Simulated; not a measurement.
# Where H_O puts its levels in the gap of Na2WO4 (Fd-3m)

Charge states of H_O in Na2WO4 (Fd-3m), set against the band edges. Model: a cell of 56 host atoms with 1 O taken out and 1 H put in.

Method: place-levels on PBEsol runs: charge-transition levels and formation energies with image-charge correction and potential alignment at the atomic sites.

**1. The starting structure**

The cell holds 56 atoms: 16 Na, 8 W, 31 O and 1 H. Cell: a = 9.109 Å, b = 9.109 Å, c = 9.109 Å, α = 90.0°, β = 90.0°, γ = 90.0°. It derives from Na2WO4 (space group Fd-3m). Nearest the centre at fractional (0.387, 0.387, 0.387): H53 at 0.00 Å, W24 at 1.79 Å, Na9 at 2.39 Å, Na1 at 2.39 Å, Na5 at 2.39 Å, O42 at 2.92 Å, O47 at 2.92 Å, O52 at 2.92 Å.

Known beforehand: the electronic dielectric constant, 2.87, and the static one, 6.09, from a response run on this crystal (DFPT, PBEsol) at that run's own cell.

The cell's shortest repeat is 9.1 Å.

**2. What was run first**

A transition level is the Fermi level at which two charge states cost the same, so each charge needs its own total energy, at its own relaxed structure.

Random displacements of about 0.05 Å break the site symmetry at the start, so that the relaxation can reach a distorted minimum if there is one. Forces are taken at one point at (¼, ¼, ¼). The cell holds 1 electron more than the neutral one, with a uniform background that keeps it neutral on the whole.

The sampling was tested on the host first: at the k-points planned (1x1x1 shifted 0.25 0.25 0.25) its energy lies 0.000 eV an atom from the dense-mesh value, under the bound of 0.02 eV set for this test; that bounds the host's error, not the defect's.

One state's input; the others differ in charge, spin, start and seed, and in occupations where the table says so.

Input file qm1.relax/input.yaml:

```yaml
crystal:
  lattice:
    - [9.1091061, 0.0, 0.0]
    - [0.0, 9.1091061, 0.0]
    - [0.0, 0.0, 9.1091061]
  atoms:
    - { symbol: Na, position: [0.125, 0.375, 0.375] }
    - { symbol: Na, position: [0.125, 0.875, 0.875] }
[... 2 atom lines left out ...]
    - { symbol: Na, position: [0.375, 0.125, 0.375] }
[... 3 atom lines left out ...]
    - { symbol: Na, position: [0.375, 0.375, 0.125] }
[... 7 atom lines left out ...]
    - { symbol: W, position: [0.25, 0.25, 0.75] }
    - { symbol: W, position: [0.25, 0.75, 0.25] }
    - { symbol: W, position: [0.75, 0.25, 0.25] }
[... 4 atom lines left out ...]
    - { symbol: W, position: [0.5, 0.5, 0.5] }
    - { symbol: O, position: [0.36328797, 0.13671203, 0.63671203] }
    - { symbol: O, position: [0.36328797, 0.63671203, 0.13671203] }
[... 2 atom lines left out ...]
    - { symbol: O, position: [0.13671203, 0.36328797, 0.63671203] }
[... 1 atom line left out ...]
    - { symbol: O, position: [0.63671203, 0.36328797, 0.13671203] }
[... 2 atom lines left out ...]
    - { symbol: O, position: [0.13671203, 0.63671203, 0.36328797] }
    - { symbol: O, position: [0.63671203, 0.13671203, 0.36328797] }
[... 5 atom lines left out ...]
    - { symbol: O, position: [0.38671203, 0.11328797, 0.11328797] }
    - { symbol: O, position: [0.38671203, 0.61328797, 0.61328797] }
[... 2 atom lines left out ...]
    - { symbol: O, position: [0.11328797, 0.38671203, 0.11328797] }
[... 1 atom line left out ...]
    - { symbol: O, position: [0.61328797, 0.38671203, 0.61328797] }
[... 1 atom line left out ...]
    - { symbol: O, position: [0.11328797, 0.11328797, 0.38671203] }
[... 2 atom lines left out ...]
    - { symbol: O, position: [0.61328797, 0.61328797, 0.38671203] }
    - { symbol: H, position: [0.38671203, 0.38671203, 0.38671203] }
[... 2 atom lines left out ...]
    - { symbol: O, position: [0.88671203, 0.88671203, 0.38671203] }
  host:
    repeats: [1, 1, 1]
    atoms:
      - { symbol: Na, position: [0.125, 0.375, 0.375] }
      - { symbol: Na, position: [0.125, 0.875, 0.875] }
      # ... 54 more atoms of the perfect host
total_charge: -1
basis:
  ecutwfc: 420
  xc_grid: 2
hamiltonian:
  xc: pbesol
kpoints:
  mp_grid: { grid: [1, 1, 1], shift: [0.25, 0.25, 0.25] }
scf:
  occupations: { method: fixed }
  max_iter: 60
output:
  forces: true
  charged_corrections:
    epsilon: 2.87
    static_epsilon: 6.09
    defect_position: [0.386712, 0.386712, 0.386712]
relax:
  f_tol: 0.02
  max_steps: 80
  random_displacement: { amplitude: 0.05, seed: 7064 }
checkpoint:
  write: "../qm1.relax.run"
  compress: false
  write_wavefunctions: true
  write_every: 100000
```

Command:

```console
$ dft run input.yaml --threads 4 --pin off --max-ram 7536MiB --backend cpu --events-out ev --progress --plain --runs-dir out
```

The relaxed structure is kept and the sampling changed to a 2×2×2 shifted mesh.

The run of this state that the levels use, under PBEsol:

Input file qm1.point/input.yaml:

```yaml
crystal:
  checkpoint: "../qm1.relax.run"
  host: checkpoint
total_charge: -1
basis:
  ecutwfc: 420
  xc_grid: 2
hamiltonian:
  xc: pbesol
kpoints:
  mp_grid: { grid: [2, 2, 2], shift: [0.5, 0.5, 0.5] }
scf:
  occupations: { method: fermi_dirac, width: 0.01 }
  max_iter: 60
output:
  forces: true
  eigenvalues: true
  charged_corrections:
    epsilon: 2.87
    static_epsilon: 6.09
    defect_position: [0.386712, 0.386712, 0.386712]
  eigenstates: { localisation: true }
  populations: true
  band_densities: [{ bands: [v1, v1] }, { bands: [c1, c1] }]
  write_density: true
  write_potential: true
  volumetric_format: npy
  elf: true
checkpoint:
  read: "../qm1.relax.run"
  write: "../qm1.point.run"
  compress: false
  write_wavefunctions: false
  write_every: 100000
```

Relaxations under PBEsol at one point at (¼, ¼, ¼); times on 4 threads of Arm Neoverse V1, shared host:

```csv
charge,moment (μB),occupations,outcome,steps,largest displacement against the far atoms (Å),time
−1,0,fixed,converged,15,1.75,2.9 min
0,1,fixed,converged,7,0.39,2.4 min
+1,0,fixed,converged,6,0.20,60 s
+2,1,fixed,converged,6,0.21,5.2 min
```

Single points under PBEsol at a 2×2×2 shifted mesh; times on 4 threads of Arm Neoverse V1, shared host:

```csv
charge,moment (μB),occupations,outcome,time
−1,0,fermi-dirac,converged,60 s
0,1,fermi-dirac,converged,2 min
+1,0,fermi-dirac,converged,57 s
+2,1,fermi-dirac,converged,3.4 min
```

Distances (Å) from H53 to the nearest atoms after relaxation with PBEsol:

```csv
charge,moment (μB),1.,2.,3.,4.,5.,6.
−1,0,W 1.85,W 2.02,O 2.32,O 2.32,O 2.38,O 2.38
0,1,W 1.75,Na 2.48,O 2.52,Na 2.75,Na 2.81,O 2.91
+1,0,W 1.74,Na 2.71,Na 2.71,Na 2.71,O 2.80,O 2.80
+2,1,W 1.74,Na 2.71,Na 2.72,Na 2.72,O 2.80,O 2.80
```

**3. place-levels, PBEsol**

A charged cell interacts with its images and the background, and its potential has another zero than the host's. place-levels removes the first by a point-charge model, screened by the static dielectric constant since the ions have relaxed around the charge, and the second by comparing potentials at atoms far from the defect.

The host is a run of the defect-free crystal in the same cutoffs, grids and k-points, so that basis and sampling errors cancel in part in the differences. Its band edges come from a run of the primitive cell that searches the zone for them. Chemical potentials are energies per atom of O (O2 molecule) and H (H2 molecule), run with the same functional and cutoff.

Input file levels.point.yaml:

```yaml
host:
  run: host.point.run
  levels_from: { run: edges.point.run }
states: [qm1.point.run, q0_M1.point.run, qp1.point.run, qp2_M1.point.run]
geometry_from:
  qm1.point.run: qm1.relax.run
  q0_M1.point.run: q0_M1.relax.run
  qp1.point.run: qp1.relax.run
  qp2_M1.point.run: qp2_M1.relax.run
  host.point.run: host.relax.run
chemical_potentials:
  O:
    energy: -558.282649
    dataset: "<sha256 of the dataset>"
  H:
    energy: -15.609288
    dataset: "<sha256 of the dataset>"
epsilon: 2.87
static_epsilon: 6.09
vertical:
  - { from: qm1.point.run, to: qm1.point_neutral.run }
  - { from: qp1.point.run, to: qp1.point_neutral.run }
  - { from: qp2_M1.point.run, to: qp2_M1.point_neutral.run }
```

Command:

```console
$ dft place-levels levels.point.yaml -- --threads 4 --pin off --max-ram 7536MiB
```

Numbers of over 12 decimals in the logs are rounded to 6 here.

Output:

```text
[... repeated set-up lines and file paths are left out, and long positions are rounded to six places ...]
(+2/+1) 0.000 eV above the valence edge (-0.655 eV without the band-filling correction), 4.979 eV under the conduction edge
(+1/0) 3.604 eV above the valence edge, 1.375 eV under the conduction edge
(0/-1) 4.282 eV above the valence edge, 0.697 eV under the conduction edge
formation energy of charge +2: +1.821 eV with the Fermi level at the valence edge
formation energy of charge +1: +1.821 eV with the Fermi level at the valence edge
formation energy of charge 0: +5.425 eV with the Fermi level at the valence edge
formation energy of charge -1: +9.706 eV with the Fermi level at the valence edge
vertical -1 to 0: no energy, since no alignment is typed
  the change from vertical[0].from (qm1.point.run) to vertical[0].to (qm1.point_neutral.run): by its potential at epsilon 2.87 it stands at 0.522 0.474 0.474, with an rms radius of about 2.3 Å (1.3 1.3 1.3 Å across the planes of the cell's vectors); [...]
vertical +1 to 0: no energy, since no alignment is typed
  the change from vertical[1].from (qp1.point.run) to vertical[1].to (qp1.point_neutral.run): by its potential at epsilon 2.87 it stands at 0.493 0.494 0.494, with an rms radius of about 2.1 Å (1.2 1.2 1.2 Å across the planes of the cell's vectors); [...]
vertical +2 to 0: no energy, since no alignment is typed
  the change from vertical[2].from (qp2_M1.point.run) to vertical[2].to (qp2_M1.point_neutral.run): by its potential at epsilon 2.87 it stands at 0.500 0.500 0.500, with an rms radius of about 3.9 Å (2.2 2.2 2.2 Å across the planes of the cell's vectors); [...]
  edges by pbesol of host.levels_from (edges.point.run), its mesh sampled to repeats of 32.21 Å (the valence edge +0.048 eV and the conduction edge -0.282 eV from those of the host's own run), gap 4.979 eV; the host is sampled to repeats of 25.76 Å
  the defect's cells are sampled to repeats of 25.76 Å, like sampling
  charge +2: -123116.7940 eV with its correction of +0.825 eV, at epsilon 6.09, aligned at sites: -0.3242 eV, mean over 29 atomic sites at or beyond 4.55 Å from the defect at [0.3867, 0.3867, 0.3867], with -0.001063 for the charge's moments and without [...]
  states[3] (qp2_M1.point.run): levels filled in part (TS 0.016 eV): its energy is of no whole electron's
  charge +1: -123113.0807 eV with its correction of +0.257 eV, at epsilon 6.09, aligned at sites: -0.1112 eV, mean over 29 atomic sites at or beyond 4.55 Å from the defect at [0.3867, 0.3867, 0.3867], with +0.000000 for the charge's moments and without [...]
  charge 0: +0.000 eV for its dipole among its images, +0.000 omitted
  charge -1: -123096.4594 eV with its correction of +0.376 eV, at epsilon 6.09, aligned at sites: -0.0081 eV, mean over 29 atomic sites at or beyond 4.55 Å from the defect at [0.3867, 0.3867, 0.3867], with +0.000000 for the charge's moments and without [...]
  of states[3] (qp2_M1.point.run): it parts from the run at its places by a charge that spreads by about 2.2 Å along one vector (1.6 Å or more is wide), by its potential at epsilon 2.87, taken for that of held ions (one typed too small widens it), where the [...]
  of states[1] (q0_M1.point.run): its alignment with the host at atomic sites is doubtful: the mean over the far sites moves by +0.0574 eV from their farther parts to their nearer, more than 0.05 eV. [...]
  of states[0] (qm1.point.run): its alignment with the host at atomic sites is doubtful: the mean over the far sites moves by +0.1779 eV from their farther parts to their nearer, more than 0.05 eV. [...]
  of vertical[0].from (qm1.point.run): its displacements don't fall off away from the defect: farther atoms stand 0.056 Å off the host's places. [...]
  of vertical[0].to (qm1.point_neutral.run): its displacements don't fall off away from the defect: farther atoms stand 0.056 Å off the host's places. [...]
  vertical[1].to (qp1.point_neutral.run): levels filled in part (TS 0.008 eV): its energy is of no whole electron's
  vertical[2].from (qp2_M1.point.run): levels filled in part (TS 0.016 eV): its energy is of no whole electron's
  of vertical[2].from (qp2_M1.point.run): it parts from the run at its places by a charge that spreads by about 2.2 Å along one vector (1.6 Å or more is wide), by its potential at epsilon 2.87, taken for that of held ions (one typed too small widens it), [...]
  vertical[2].to (qp2_M1.point_neutral.run): levels filled in part (TS 0.009 eV): its energy is of no whole electron's
```

Elapsed: 0.56 s, on 4 threads of Arm Neoverse V1, shared host.

Under PBEsol the gap is 4.98 eV, (+2/+1) 0.00 (with band filling), (+1/0) 3.60, (0/−1) 4.28 eV.

Levels between the charges placed, in eV above the valence top:

```csv
,gap (eV),(+2/+1),(+1/0),(0/−1)
PBEsol,4.98,0.00,3.60,4.28
```

Corrections by state:

```csv
charge,moment (μB),image terms and alignment (eV),band filling (eV),ε used,"over the lowest of its charge, as the program ranks them, band filling apart (eV)"
+2,1.0,0.825,-0.655,6.09,0.000
+1,0.0,0.257,-,6.09,0.000
0,1.0,0.000,-,-,0.000
−1,0.0,0.376,-,6.09,0.000
```

The charged structures listed were also run neutral, and place-levels reads from each pair, by the potential or the spins, how wide the charge is by which they differ; that can be the carrier of either run.

```csv
charge,rms radius (Å),spread where it is widest against the cell (Å),wide from (Å),reading
+2,3.9,2.25,1.58,wide
+1,2.1,1.21,1.58,narrow
−1,2.3,1.35,1.58,narrow
```

The neutral runs of these pairs need not share the spin of the lowest neutral state, and very wide values only mean spread over the cell.

From the program's caveats on the states, each cut to its opening words:

- charge +2 (1 μB): it parts from the run at its places by a charge that spreads by about 2.2 Å along one vector (1.6 Å or more is wide), by its potential at epsilon 2.87, taken [...]
- charge +2 (1 μB): a band-filling correction moves a carrier to the host's band edge, which changes its energy by -0.655 eV
- charge +2 (1 μB): its alignment with the host at atomic sites is doubtful: the mean over the far sites moves by +0.0966 eV from their farther parts to their nearer, more than [...]
- charge +2 (1 μB): the host's ions (past the first shell or, of a walk that freed a part, those that it held) aren't shown at rest: they stand up to 0.203 Å off their sites, 1.20 [...]
- charge 0 (1 μB): its alignment with the host at atomic sites is doubtful: the mean over the far sites moves by +0.0574 eV from their farther parts to their nearer, more than [...]
- charge −1: its alignment with the host at atomic sites is doubtful: the mean over the far sites moves by +0.1779 eV from their farther parts to their nearer, more than [...]
- charge −1: its displacements don't fall off away from the defect: farther atoms stand 0.056 Å off the host's places

Chemical potentials of the elements' reference phases, run alike. Formation energies (elemental references), with the Fermi level at the valence top and at the conduction bottom (gap 4.98 eV):

```csv
charge,at valence top (eV),at conduction bottom (eV),correction included (eV)
+2,1.82,11.78,0.17
+1,1.82,6.80,0.26
0,5.42,5.42,0.00
−1,9.71,4.73,0.38
```

```tsv
Fermi level (eV)	lowest formation energy (eV)
0.00	1.82
0.45	2.27
0.90	2.73
1.36	3.18
1.81	3.63
2.26	4.08
2.72	4.54
3.17	4.99
3.62	5.42
4.07	5.42
4.53	5.18
4.98	4.73
```

(Continued in part 2 of 2.)

[Logs are printed without paths, hosts, clocks, repeated set-up lines and the standing remarks that a program may print on its own settings, such as how far it seeks lower states.]

[Hosts, paths, dates, database ids (printed as entryN), source tags and the programs' standing remarks are cut or masked in the printed files.]

[Where a table of states has a column of steps, it counts the stored structures, which are thinned; the runs took as many ionic steps or more.]

[A defect's name tells the site on which it was built; relaxed atoms can leave that site.]

[For some hosts the program warned that the k-mesh of the response run may be too coarse for force constants and the static dielectric constant; such warnings are not shown here.]
